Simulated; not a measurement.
# Fluorine: band edges against volume, part 2 of 4

Aim: follow the gap, extrema and masses of Fluorine with volume.

DFT PBEsol, scalar-relativistic, plane waves, PAW.

So far, gap on the ground-state mesh (eV): step 2 (the cell as tabulated) 2.83.

### Step 5. Curvature at the band edges, V/V0 0.97

The curvature is taken from levels at small steps around each extremum, in 13 directions and at two step lengths.

Input file input.yaml:

```yaml
crystal:
  lattice:
    - [2.8259708211, -1.6193614416, -0.1679208691]
    - [2.8259708211, 1.6193614416, -0.1679208691]
    - [-2.0132089219, 0.0, 6.9260318878]
  atoms:
    - { symbol: F, position: [0.08489832, 0.08489832, 0.0966552509] }
    - { symbol: F, position: [0.91510168, 0.91510168, 0.9033447491] }
    - { symbol: F, position: [0.4987251951, 0.4987251951, 0.5967594912] }
    - { symbol: F, position: [0.5012748049, 0.5012748049, 0.4032405088] }
kpoints:
  mp_grid: { grid: [10, 10, 4] }
hamiltonian:
  xc: pbesol
scf:
  occupations: { method: gaussian, width: 0.01 }
  n_extra_bands: 10
output:
  eigenvalues: true
  eigenstates:
    kpoints:
      - [0.0, 0.0, 0.0]
      - [0.003598138, 0.003598138, -0.002563297]
      - [-0.002061835, 0.002061835, 0.0]
      - [-0.000213803, -0.000213803, 0.008818498]
      - [0.00108633, 0.004002205, -0.001812525]
      - [0.004002205, 0.00108633, -0.001812525]
      - [0.002393086, 0.002393086, 0.004423095]
      - [0.00269545, 0.00269545, -0.008048144]
      [... 151 more points cut here ...]
checkpoint:
  read: start.run
  write: ck
  compress: false
  write_wavefunctions: false
  write_every: 100000
```

Started as:

```console
dft run input.yaml --threads 4 --pin off --max-ram 8192MiB --backend cpu --events-out ev --progress --plain --runs-dir out
```

Numbers of over 12 decimals in the logs are rounded to 6 here.

The log of the run:

```text
[...]
Crystal: 4 atoms, lattice volume = 62.296 Å³
Basis set: ecut = 420 eV, 1247 PW (Γ)
Bands: 24, of which v1, the nominal top of the filled ones, is band 14 counted from 1 (13 counted from 0)
Symmetry: 4 space group operations
[...]
k-points: 117 of 400
[...]
SCF iter   2: F=-3190.619980 eV  HF=-3190.619980 eV  |F-HF|=1.82e-9  |Δ(HF+E_count)|=   2.05e-7  Δρ=1.94e-6  dr2=5.96e-10  ethr=7.74e-12  ⟨swp⟩=4.4  Hψ=9447  notcnv=0
SCF 1 converged in 2 iterations: F = -3190.619980 eV  dr2 = 5.96e-10
[...]
SCF converged after 2 iterations
Free energy (F): -3190.619980 eV
[...]
Internal energy: -3190.619980 eV  (E = F + TS)
E sigma→0 (E₀):  -3190.619980 eV
Fermi energy:    -1.844853 eV
[...]
--- Band table (eV; the first three rows and the last of 117) ---
  k-point 0: bands = [... 10 lower, -3.6654, -3.4635, -3.4409, -3.3512, -0.4308, 0.5866, 5.8240, 8.1555, ... 6 higher]
  k-point 1: bands = [... 10 lower, -3.6483, -3.4734, -3.4531, -3.3605, -0.2885, 0.4275, 6.0656, 7.5212, ... 6 higher]
  k-point 2: bands = [... 10 lower, -3.6182, -3.5181, -3.4404, -3.3731, 0.0253, 0.0971, 6.6750, 6.7061, ... 6 higher]
  k-point 116: bands = [... 10 lower, -3.8313, -3.7189, -3.4721, -3.4020, 0.1425, 0.2148, 10.2004, 10.4226, ... 6 higher]
```

Wall time 3 s (4 threads of Arm Neoverse V1, shared host); peak memory 0.4 GiB.

Numbers from this step:

```yaml
gap: 2.828 eV
least_direct_gap_at_the_extrema: 2.920 eV
```

Principal masses from central differences at 0.008 and 0.03 1/Å; none where several bands meet, where no mass tensor could be fitted or where the gap at the point is too small for a parabola. Band extrema:

```csv
band,point,k1,k2,k3,valleys in the zone,degeneracy,E - E_VBM (eV),direct gap there (eV),m1 (m_e),m2 (m_e),m3 (m_e),DOS mass of one valley (m_e),conductivity mass (m_e),non-parabolicity (1/eV)
conduction,Γ,0,0,0,1,1,2.828,2.92,1.34,4.72,5.27,3.22,2.62,-
valence,Y_2,-0.5,-0.5,0,1,1,0,3.37,3.68,3.77,24.6,6.98,5.19,-
valence,L_2,0,-0.5,-0.5,2,1,-0.1115,3.312,-,-,-,-,-,-
```

Cartesian directions of the cell. Directional masses, by row:

```csv
band,point,branch from the edge,offset from the edge (eV),m along 100 (m_e),m along 010 (m_e),m along 001 (m_e),m along 110 (m_e),m along 101 (m_e),m along 011 (m_e),m along 111 (m_e)
conduction,Γ,1,0,4.91,4.53,1.36,4.86,1.82,2.14,2.28
valence,Y_2,1,0,23.2,3.69,3.78,6.37,6.2,3.67,5.38
valence,L_2,1,0,36.2,38.5,3.37,-,6.75,6.78,12.5
```

The band alignment (eV, zero at the valence-band maximum):

```csv
,energy (eV)
conduction Γ,2.83
valence Y_2,0.00
valence L_2,-0.11
```

At V/V0 = 0.97 the gap is 2.83 eV, from Y2 to Γ.

### Step 6. Another volume, V/V0 0.94

The next volume of the series.

The cell differs from the one that the last finished run ended in (a 3.261 → 3.137 Å, b 3.261 → 3.137 Å, c 7.213 → 7.135 Å, α 106.9 → 100.4°, β 106.9 → 100.4°, γ 59.5 → 61.6°).

Input file input.yaml:

```yaml
crystal:
  lattice:
    - [2.693861799, -1.6065212183, 0.0]
    - [2.693861799, 1.6065212183, 0.0]
    - [-1.504656018, 0.0, 6.974669747]
  atoms:
    - { symbol: F, position: [0.0628561078, 0.0628561078, 0.0942131964] }
    - { symbol: F, position: [0.9371438922, 0.9371438922, 0.9057868036] }
    - { symbol: F, position: [0.499712342, 0.499712342, 0.5961091839] }
    - { symbol: F, position: [0.500287658, 0.500287658, 0.4038908161] }
kpoints:
  mp_grid: { grid: [10, 10, 4] }
hamiltonian:
  xc: pbesol
scf:
  occupations: { method: gaussian, width: 0.02 }
output:
  forces: true
  stress: true
  eigenvalues: true
relax:
  adjacent_minimum: "off"
  f_tol: 0.001
  max_steps: 60
  cell: { stress_tol: 0.02, fix: [volume] }
```

The log of the run:

```text
[...]
Crystal: 4 atoms, lattice volume = 60.369 Å³
Basis set: ecut = 420 eV, 1171 PW (Γ), exchange–correlation on 48×48×96 points (8 copies of the dense FFT grid, shifted against one another)
Bands: 18, of which v1, the nominal top of the filled ones, is band 14 counted from 1 (13 counted from 0)
Symmetry: 4 space group operations
[...]
k-points: 117 of 400
[...]
cell:  # Å, volume = 60.3692 Å³
    - [2.791529, -1.596523, -0.163773]
    - [2.791529, 1.596523, -0.163773]
    - [-1.983232, 1.6716778773917114e-17, 6.889152]
  atoms:
    - { symbol: F, position: [0.085523, 0.085523, 0.097151] }
    - { symbol: F, position: [0.914477, 0.914477, 0.902849] }
    - { symbol: F, position: [0.498198, 0.498198, 0.597226] }
    - { symbol: F, position: [0.501802, 0.501802, 0.402774] }
[key lines of the parts left out:]
SCF converged after 5 iterations
Free energy (F): -3190.613321 eV
Fermi energy:    -1.658834 eV
P = ⅓ Tr σ = 0.6031 GPa (6.031 kbar)
```

Wall time 76 s (4 threads); peak memory 0.42 GiB.

Relaxation path (22 of 51):

```csv
step,energy less that of the first step (eV),largest force component (eV/Å),pressure (GPa),volume (Å³)
1,0.0000,1.1292,3.47,60.37
3,-0.0302,0.2396,0.17,60.37
6,-0.0338,0.0195,0.59,60.37
8,-0.0339,0.0019,0.66,60.37
11,-0.0291,0.0109,0.41,60.37
13,-0.0292,0.0046,0.44,60.37
15*,-0.0351,0.0028,0.60,60.37
18,-0.0338,0.0002,0.52,60.37
20,-0.0364,0.0134,0.60,60.37
22,-0.0358,0.0006,0.55,60.37
25,-0.0373,0.0124,0.60,60.37
27,-0.0372,0.0009,0.57,60.37
30,-0.0380,0.0004,0.58,60.37
32,-0.0384,0.0022,0.59,60.37
34,-0.0385,0.0001,0.59,60.37
37,-0.0388,0.0003,0.60,60.37
39,-0.0389,0.0024,0.60,60.37
41*,-0.0392,0.0005,0.60,60.37
44*,-0.0393,0.0007,0.60,60.37
46,-0.0392,0.0002,0.60,60.37
49*,-0.0394,0.0001,0.60,60.37
51*,-0.0393,0.0006,0.60,60.37
```

Relaxation steps marked * repeat the geometry before them on a plane-wave basis chosen anew for their cell, so energy and pressure can jump there. Other such steps can lie between the rows shown.

Forces are held to the 4 operations that the run works with; a distortion that breaks them can't arise in this run.

```csv
cell as run,before,after,change
a (Å),3.137,3.220,+2.7 %
b (Å),3.137,3.220,+2.7 %
c (Å),7.135,7.169,+0.5 %
α (°),100.43,106.78,+6.3 %
β (°),100.43,106.78,+6.3 %
γ (°),61.62,59.45,-3.5 %
volume (Å³/atom),15.09,15.09,+0.0 %
```

The atoms that moved most (Å, as changes of fractional coordinates times the final cell):

```csv
atom,dx,dy,dz,length
F1,0.121,0.000,0.013,0.121
F2,-0.121,0.000,-0.013,0.121
F4,0.011,0.000,-0.008,0.013
F3,-0.011,0.000,0.008,0.013
```

Final coordinates:

```xyz
4
Lattice="2.7915 -1.5965 -0.1638 2.7915 1.5965 -0.1638 -1.9832 0.0000 6.8892" Properties=species:S:1:pos:R:3 pbc="T T T"
F     0.2848    0.0000    0.6413
F     3.3150    0.0000    5.9203
F     1.5970    0.0000    3.9512
F     2.0028    0.0000    2.6104
```

The relaxation ends with a largest force component of 5.8e-4 eV/Å.

### Step 7. Band mesh and path, V/V0 0.94

Input file input.yaml:

```yaml
crystal:
  lattice:
    - [2.7915287066, -1.5965225686, -0.1637729035]
    - [2.7915287066, 1.5965225686, -0.1637729035]
    - [-1.9832317996, 0.0, 6.8891521126]
  atoms:
    - { symbol: F, position: [0.0855234441, 0.0855234441, 0.0971510653] }
    - { symbol: F, position: [0.9144765559, 0.9144765559, 0.9028489347] }
    - { symbol: F, position: [0.4981975412, 0.4981975412, 0.5972260406] }
    - { symbol: F, position: [0.5018024588, 0.5018024588, 0.4027739594] }
kpoints:
  mp_grid: { grid: [10, 10, 4] }
  band_path:
    path:
      - [[0.0, 0.0, 0.0], [-0.34161755, 0.34161755, 0.0]]
      - [[-0.65838245, -0.34161755, 0.0], [-0.5, -0.5, 0.0], [0.0, 0.0, 0.0], [-0.5, -0.5, 0.5], [-0.68214359, -0.31785641, 0.5]]
      - [[-0.31785641, 0.31785641, 0.5], [0.0, 0.0, 0.5], [0.0, 0.0, 0.0]]
      - [[-0.5, 0.0, 0.5], [0.0, 0.0, 0.0], [-0.5, 0.0, 0.0]]
    npoints: 8
hamiltonian:
  xc: pbesol
scf:
  occupations: { method: gaussian, width: 0.01 }
  n_extra_bands: 10
output:
  eigenvalues: true
  boltztrap: { nscf_kmesh: [14, 14, 6] }
checkpoint:
  read: start.run
  write: ck
  compress: false
  write_wavefunctions: false
  write_every: 100000
```

The log of the run:

```text
[...]
Crystal: 4 atoms, lattice volume = 60.369 Å³
Basis set: ecut = 420 eV, 1199 PW (Γ)
Bands: 24, of which v1, the nominal top of the filled ones, is band 14 counted from 1 (13 counted from 0)
Symmetry: 4 space group operations
[...]
k-points: 117 of 400
[...]
--- Band table (eV; the first three rows and the last of 117) ---
  k-point 0: bands = [... 10 lower, -3.4789, -3.2628, -3.2476, -3.1446, -0.2676, 0.7921, 6.1209, 8.4390, ... 6 higher]
  k-point 1: bands = [... 10 lower, -3.4616, -3.2814, -3.2520, -3.1552, -0.1185, 0.6270, 6.3637, 7.8179, ... 6 higher]
  k-point 2: bands = [... 10 lower, -3.4309, -3.3277, -3.2373, -3.1684, 0.2105, 0.2836, 6.9744, 7.0064, ... 6 higher]
  k-point 116: bands = [... 10 lower, -3.6668, -3.5515, -3.2726, -3.2015, 0.3305, 0.4040, 10.5659, 10.8022, ... 6 higher]
[key lines of the parts left out:]
SCF converged after 2 iterations
Free energy (F): -3190.613561 eV
Fermi energy:    -1.658816 eV
```

Run time: 4.9 s. Hardware: 4 threads; peak memory 0.44 GiB.

Electronic bands along the path, in eV, zero at the Fermi level of the run; v1 is the highest filled band, c1 the lowest empty one:

```csv
point,v4,v3,v2,v1,c1,c2
Γ,-1.82,-1.60,-1.59,-1.49,1.39,2.45
halfway,-1.92,-1.80,-1.80,-1.60,1.65,2.36
C,-2.02,-1.88,-1.69,-1.69,1.92,2.13
jump to C2,-2.02,-1.88,-1.69,-1.69,1.92,2.13
halfway,-1.94,-1.86,-1.74,-1.49,1.96,2.04
Y2,-1.97,-1.78,-1.76,-1.39,1.96,2.02
halfway,-1.88,-1.73,-1.69,-1.44,1.71,2.23
Γ,-1.82,-1.60,-1.59,-1.49,1.39,2.45
halfway,-1.88,-1.75,-1.61,-1.51,1.61,2.33
M2,-2.01,-1.89,-1.61,-1.54,1.99,2.06
halfway,-1.98,-1.95,-1.64,-1.62,1.99,2.07
D,-2.08,-1.93,-1.79,-1.59,2.00,2.08
jump to D2,-2.08,-1.93,-1.79,-1.59,2.00,2.08
halfway,-1.98,-1.81,-1.75,-1.53,1.95,2.03
A,-1.77,-1.67,-1.58,-1.51,1.87,1.94
halfway,-1.80,-1.62,-1.59,-1.50,1.54,2.29
Γ,-1.82,-1.60,-1.59,-1.49,1.39,2.45
jump to L2,-2.19,-1.89,-1.77,-1.51,1.78,2.25
halfway,-1.88,-1.81,-1.70,-1.55,1.61,2.35
Γ,-1.82,-1.60,-1.59,-1.49,1.39,2.45
halfway,-1.84,-1.76,-1.75,-1.62,1.64,2.34
V2,-2.02,-1.96,-1.78,-1.67,2.00,2.08
```

On this path the gap is indirect, 2.78 eV, with the valence top at Y2 and the conduction bottom at Γ. The least direct gap is 2.88 eV.

### Step 8. Curvature at the band edges, V/V0 0.94

input.yaml, the sections that differ from step 7:

```yaml
kpoints:
  mp_grid: { grid: [10, 10, 4] }
output:
  eigenvalues: true
  eigenstates:
    kpoints:
      - [0.0, 0.0, 0.0]
      - [0.003554285, 0.003554285, -0.002525129]
      - [-0.002032756, 0.002032756, 0.0]
      - [-0.000208522, -0.000208522, 0.008771541]
      - [0.001075884, 0.003950634, -0.001785536]
      - [0.003950634, 0.001075884, -0.001785536]
      - [0.002365811, 0.002365811, 0.00441688]
      - [0.002660706, 0.002660706, -0.007987952]
      [... 151 more points cut here ...]
# crystal, hamiltonian, scf, checkpoint: as in step 7
```

The log of the run:

```text
[...]
Crystal: 4 atoms, lattice volume = 60.369 Å³
Basis set: ecut = 420 eV, 1199 PW (Γ)
Bands: 24, of which v1, the nominal top of the filled ones, is band 14 counted from 1 (13 counted from 0)
Symmetry: 4 space group operations
[...]
k-points: 117 of 400
[...]
--- Band table (eV; the first three rows and the last of 117) ---
  k-point 0: bands = [... 10 lower, -3.4789, -3.2628, -3.2476, -3.1446, -0.2676, 0.7921, 6.1209, 8.4390, ... 6 higher]
  k-point 1: bands = [... 10 lower, -3.4616, -3.2814, -3.2520, -3.1552, -0.1185, 0.6270, 6.3637, 7.8179, ... 6 higher]
  k-point 2: bands = [... 10 lower, -3.4309, -3.3277, -3.2373, -3.1684, 0.2105, 0.2836, 6.9744, 7.0064, ... 6 higher]
  k-point 116: bands = [... 10 lower, -3.6668, -3.5515, -3.2726, -3.2015, 0.3305, 0.4040, 10.5659, 10.8022, ... 6 higher]
[key lines of the parts left out:]
SCF converged after 2 iterations
Free energy (F): -3190.613561 eV
Fermi energy:    -1.658816 eV
```

Wall time 3 s (4 threads); peak memory 0.39 GiB; 11 s of CPU time.

At V/V0 = 0.94 the gap is 2.78 eV, from Y2 to Γ, against 2.83 eV (Y2 to Γ) at 0.97.

### Step 9. Another volume, V/V0 0.9

The next volume of the series.

The cell differs from the one that the last finished run ended in (a 3.220 → 3.091 Å, b 3.220 → 3.091 Å, c 7.169 → 7.032 Å, α 106.8 → 100.4°, β 106.8 → 100.4°, γ 59.4 → 61.6°).

Input file input.yaml:

```yaml
crystal:
  lattice:
    - [2.6550958077, -1.5834025908, 0.0]
    - [2.6550958077, 1.5834025908, 0.0]
    - [-1.4830032806, 0.0, 6.8743008317]
  atoms:
    - { symbol: F, position: [0.0628561078, 0.0628561078, 0.0942131964] }
    - { symbol: F, position: [0.9371438922, 0.9371438922, 0.9057868036] }
    - { symbol: F, position: [0.499712342, 0.499712342, 0.5961091839] }
    - { symbol: F, position: [0.500287658, 0.500287658, 0.4038908161] }
kpoints:
  mp_grid: { grid: [10, 10, 4] }
hamiltonian:
  xc: pbesol
scf:
  occupations: { method: gaussian, width: 0.02 }
output:
  forces: true
  stress: true
  eigenvalues: true
relax:
  adjacent_minimum: "off"
  f_tol: 0.001
  max_steps: 60
  cell: { stress_tol: 0.02, fix: [volume] }
```

The log of the run:

```text
[...]
Crystal: 4 atoms, lattice volume = 57.800 Å³
Basis set: ecut = 420 eV, 1111 PW (Γ), exchange–correlation on 48×48×96 points (8 copies of the dense FFT grid, shifted against one another)
Bands: 18, of which v1, the nominal top of the filled ones, is band 14 counted from 1 (13 counted from 0)
Symmetry: 4 space group operations
[...]
k-points: 117 of 400
[...]
--- Relaxed structure (38 steps of the walk, 36 accepted, 12 SCFs on fresh bases) ---
[...]
cell:  # Å, volume = 57.8003 Å³
    - [2.745303, -1.566228, -0.159595]
    - [2.745303, 1.566228, -0.159595]
    - [-1.946596, 0, 6.834487]
  atoms:
    - { symbol: F, position: [0.086869, 0.086869, 0.097807] }
    - { symbol: F, position: [0.913131, 0.913131, 0.902193] }
    - { symbol: F, position: [0.497475, 0.497475, 0.597921] }
    - { symbol: F, position: [0.502525, 0.502525, 0.402079] }
[key lines of the parts left out:]
SCF converged after 6 iterations
Free energy (F): -3190.601528 eV
Fermi energy:    -1.389945 eV
P = ⅓ Tr σ = 0.8679 GPa (8.679 kbar)
```

Run time: 74 s. Hardware: 4 threads; peak memory 0.41 GiB; 4.7 min of CPU time.

The steps of the relaxation (22 of 50):

```csv
step,energy less that of the first step (eV),largest force component (eV/Å),pressure (GPa),volume (Å³)
1,0.0000,2.0254,6.16,57.80
3,-0.0753,0.6922,-0.65,57.80
6,-0.0988,0.0011,0.92,57.80
8*,-0.0970,0.0022,0.87,57.80
10,-0.0959,0.0055,0.76,57.80
13,-0.0952,0.0009,0.72,57.80
15,-0.0997,0.0045,0.82,57.80
17,-0.0992,0.0050,0.78,57.80
20,-0.1021,0.0038,0.85,57.80
22,-0.1014,0.0003,0.82,57.80
24,-0.1025,0.0054,0.83,57.80
27,-0.1027,0.0001,0.84,57.80
29,-0.1034,0.0013,0.86,57.80
31*,-0.1038,0.0007,0.87,57.80
34*,-0.1040,0.0006,0.87,57.80
36,-0.1041,0.0009,0.87,57.80
38,-0.1040,0.0001,0.86,57.80
41,-0.1041,0.0024,0.87,57.80
43,-0.1041,0.0001,0.87,57.80
45,-0.1041,0.0006,0.87,57.80
48*,-0.1041,0.0004,0.87,57.80
50*,-0.1041,0.0003,0.87,57.80
```

Relaxation steps marked * repeat the geometry before them on a plane-wave basis chosen anew for their cell, so energy and pressure can jump there. Other such steps can lie between the rows shown. Relaxation steps 3, 42 were tried and not accepted.

The run keeps the 4 symmetry operations that it works with, so distortions that break them were not tested.

```csv
cell as run,before,after,change
a (Å),3.091,3.165,+2.4 %
b (Å),3.091,3.165,+2.4 %
c (Å),7.032,7.106,+1.1 %
α (°),100.43,106.63,+6.2 %
β (°),100.43,106.63,+6.2 %
γ (°),61.62,59.33,-3.7 %
volume (Å³/atom),14.45,14.45,+0.0 %
```

The atoms that moved most (Å, as changes of fractional coordinates times the final cell):

```csv
atom,dx,dy,dz,length
F1,0.125,0.000,0.017,0.126
F2,-0.125,0.000,-0.017,0.126
F3,-0.016,0.000,0.013,0.021
F4,0.016,0.000,-0.013,0.021
```

The relaxation ends with a largest force component of 3.2e-4 eV/Å.

### Step 10. Bands over the whole zone, V/V0 0.9

Input file input.yaml:

```yaml
crystal:
  lattice:
    - [2.7453030919, -1.5662278708, -0.1595953102]
    - [2.7453030919, 1.5662278708, -0.1595953102]
    - [-1.946596296, 0.0, 6.8344873893]
  atoms:
    - { symbol: F, position: [0.0868686397, 0.0868686397, 0.0978074227] }
    - { symbol: F, position: [0.9131313603, 0.9131313603, 0.9021925773] }
    - { symbol: F, position: [0.497475376, 0.497475376, 0.597920613] }
    - { symbol: F, position: [0.502524624, 0.502524624, 0.402079387] }
kpoints:
  mp_grid: { grid: [10, 10, 4] }
  band_path:
    path:
      - [[0.0, 0.0, 0.0], [-0.34095914, 0.34095914, 0.0]]
      - [[-0.65904086, -0.34095914, 0.0], [-0.5, -0.5, 0.0], [0.0, 0.0, 0.0], [-0.5, -0.5, 0.5], [-0.68222128, -0.31777872, 0.5]]
      - [[-0.31777872, 0.31777872, 0.5], [0.0, 0.0, 0.5], [0.0, 0.0, 0.0]]
      - [[-0.5, 0.0, 0.5], [0.0, 0.0, 0.0], [-0.5, 0.0, 0.0]]
    npoints: 8
hamiltonian:
  xc: pbesol
scf:
  occupations: { method: gaussian, width: 0.01 }
  n_extra_bands: 10
output:
  eigenvalues: true
  boltztrap: { nscf_kmesh: [14, 14, 6] }
checkpoint:
  read: start.run
  write: ck
  compress: false
  write_wavefunctions: false
  write_every: 100000
```

The log of the run:

```text
[...]
Crystal: 4 atoms, lattice volume = 57.800 Å³
Basis set: ecut = 420 eV, 1115 PW (Γ)
Bands: 24, of which v1, the nominal top of the filled ones, is band 14 counted from 1 (13 counted from 0)
Symmetry: 4 space group operations
[...]
k-points: 117 of 400
[...]
--- Band table (eV; the first three rows and the last of 117) ---
  k-point 0: bands = [... 10 lower, -3.2110, -2.9729, -2.9704, -2.8469, -0.0307, 1.0874, 6.5545, 8.8583, ... 6 higher]
  k-point 1: bands = [... 10 lower, -3.1950, -3.0064, -2.9609, -2.8579, 0.1278, 0.9142, 6.7992, 8.2534, ... 6 higher]
  k-point 2: bands = [... 10 lower, -3.1646, -3.0557, -2.9463, -2.8732, 0.4746, 0.5540, 7.4102, 7.4472, ... 6 higher]
  k-point 116: bands = [... 10 lower, -3.4332, -3.3078, -2.9861, -2.9096, 0.5996, 0.6779, 11.0882, 11.3432, ... 6 higher]
[key lines of the parts left out:]
SCF converged after 2 iterations
Free energy (F): -3190.601735 eV
Fermi energy:    -1.389926 eV
```

Run time: 4.7 s. Hardware: 4 threads; peak memory 0.43 GiB.

(Part 2 of 4 ends here.)

[Launcher and loader lines and one remark on files are left out of these logs.]

[Logs are printed without paths, hosts, clocks, repeated set-up lines and the standing remarks that a program may print on its own settings, such as how far it seeks lower states.]

[Hosts, paths, dates, database ids (printed as entryN), source tags and the programs' standing remarks are cut or masked in the printed files.]
